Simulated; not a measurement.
## CsSnBr3, mode at q = (-0.5, -0.5, -0.5) of 24.0i cm⁻¹, pattern of space group no. 140: energy from the parent against largest atomic shift, fitted and tested on a withheld row

System: CsSnBr3, mode at q = (-0.5, -0.5, -0.5) of 24.0i cm⁻¹, pattern of space group no. 140, 2 Cs, 2 Sn and 6 Br in the cell. Cell as run: a = 8.153, b = 8.153, c = 8.153 Å, angles 90.0, 60.0, 60.0°, 10 atoms. From the study “What CsSnBr3 (Pm-3m) distorts into”.

Method: DFT PBEsol, scalar-relativistic, plane waves, PAW; PAW set soft_1. Settings shared by all rows: cutoff 420 eV, 6×6×6 k-mesh. Of the 4 patterns followed to their end from this parent, this one ends 0.103 meV/atom above the lowest, P4/mbm. Another end point lies within 1 meV/atom; how such a difference moves with mesh and cutoff was not tested. Each path keeps the symmetry of its pattern, so a lower phase may lie along a pattern not tried. An optical mode within 15 cm⁻¹ of zero is at the mercy of small errors in the force constants, and even its sign is uncertain. Spin-orbit coupling is left out, which can matter for the heavy elements here.

Results; the value marked ? is withheld:

| largest atomic shift (Å) | energy from the parent (meV/atom) |
| --- | --- |
| 0 | 0.000 |
| 0.04 | -0.048 |
| 0.08 | -0.191 |
| 0.14 | -0.565 |
| 0.22 | ? |
| 0.32 | -2.330 |
| 0.45 | -3.171 |
| 0.6 | -1.773 |

**Question.** What energy from the parent should the row at largest atomic shift = 0.22 Å hold? Fit a suitable law to the other rows.

**Law.** Measured from the parent, where it is zero, the energy is expanded in even powers of the amplitude, as for a mode whose two signs are alike. In symbols, E = c2 u² + c4 u⁴ + c6 u⁶, with energy from the parent in meV/atom.

**Fit.** Least squares on 6 rows gives c2 = -30.2428, c4 = 74.1989 and c6 = -10.7551.

| largest atomic shift (Å) | computed | fit | computed − fit |
| --- | --- | --- | --- |
| 0.04 | -0.048 | -0.0482 | 0.0002 |
| 0.08 | -0.191 | -0.1905 | -0.0005 |
| 0.14 | -0.565 | -0.5643 | -0.0007 |
| 0.32 | -2.330 | -2.3304 | 0.0004 |
| 0.45 | -3.171 | -3.1709 | -0.0001 |
| 0.6 | -1.773 | -1.7730 | 0.0000 |

The quadratic term is negative, so the parent is unstable along this mode; the fit's minimum lies at u = 0.462 Å, 3.18 meV/atom down.

**Prediction.** At largest atomic shift = 0.22 Å the law predicts -1.2912 meV/atom. The computed value is -1.292 meV/atom, 0.0008 below the prediction (0.1 % of it). The row lies between fitted rows, so this is an interpolation. The miss is 2.2 times the rms residual of the fit, 0.0004.

Wall times in the study that this comes from, which may hold more runs than are used here (PBEsol, CsSnBr3, cutoff 420 eV), all on 4 threads of Arm Neoverse V1, shared host:

| run | atoms | k-mesh | q-mesh | runs | wall time |
| --- | --- | --- | --- | --- | --- |
| SCF | 5 | 4×4×4 | – | 1 | 1.2 s |
| cell relaxation | 5 | 6×6×6 | – | 2 | 7.2 to 7.6 s each |
| DFPT phonons | 5 | 6×6×6 | – | 1 | 42 s |
| DFPT phonons | 5 | 6×6×6 | 2×2×2 | 3 | 3.9 to 4.7 min each |
| SCF | 5 | 6×6×6 | – | 2 | 2.1 to 2.8 s each |
| SCF | 10 | 6×6×6 | – | 16 | 7.4 to 17 s each |
| cell relaxation | 10 | 6×6×6 | – | 2 | 47 s to 1.7 min each |
| DFPT phonons | 10 | 6×6×6 | – | 1 | 18 min |

[Hosts, paths, dates, database ids (printed as entryN), source tags and the programs' standing remarks are cut or masked in the printed files.]
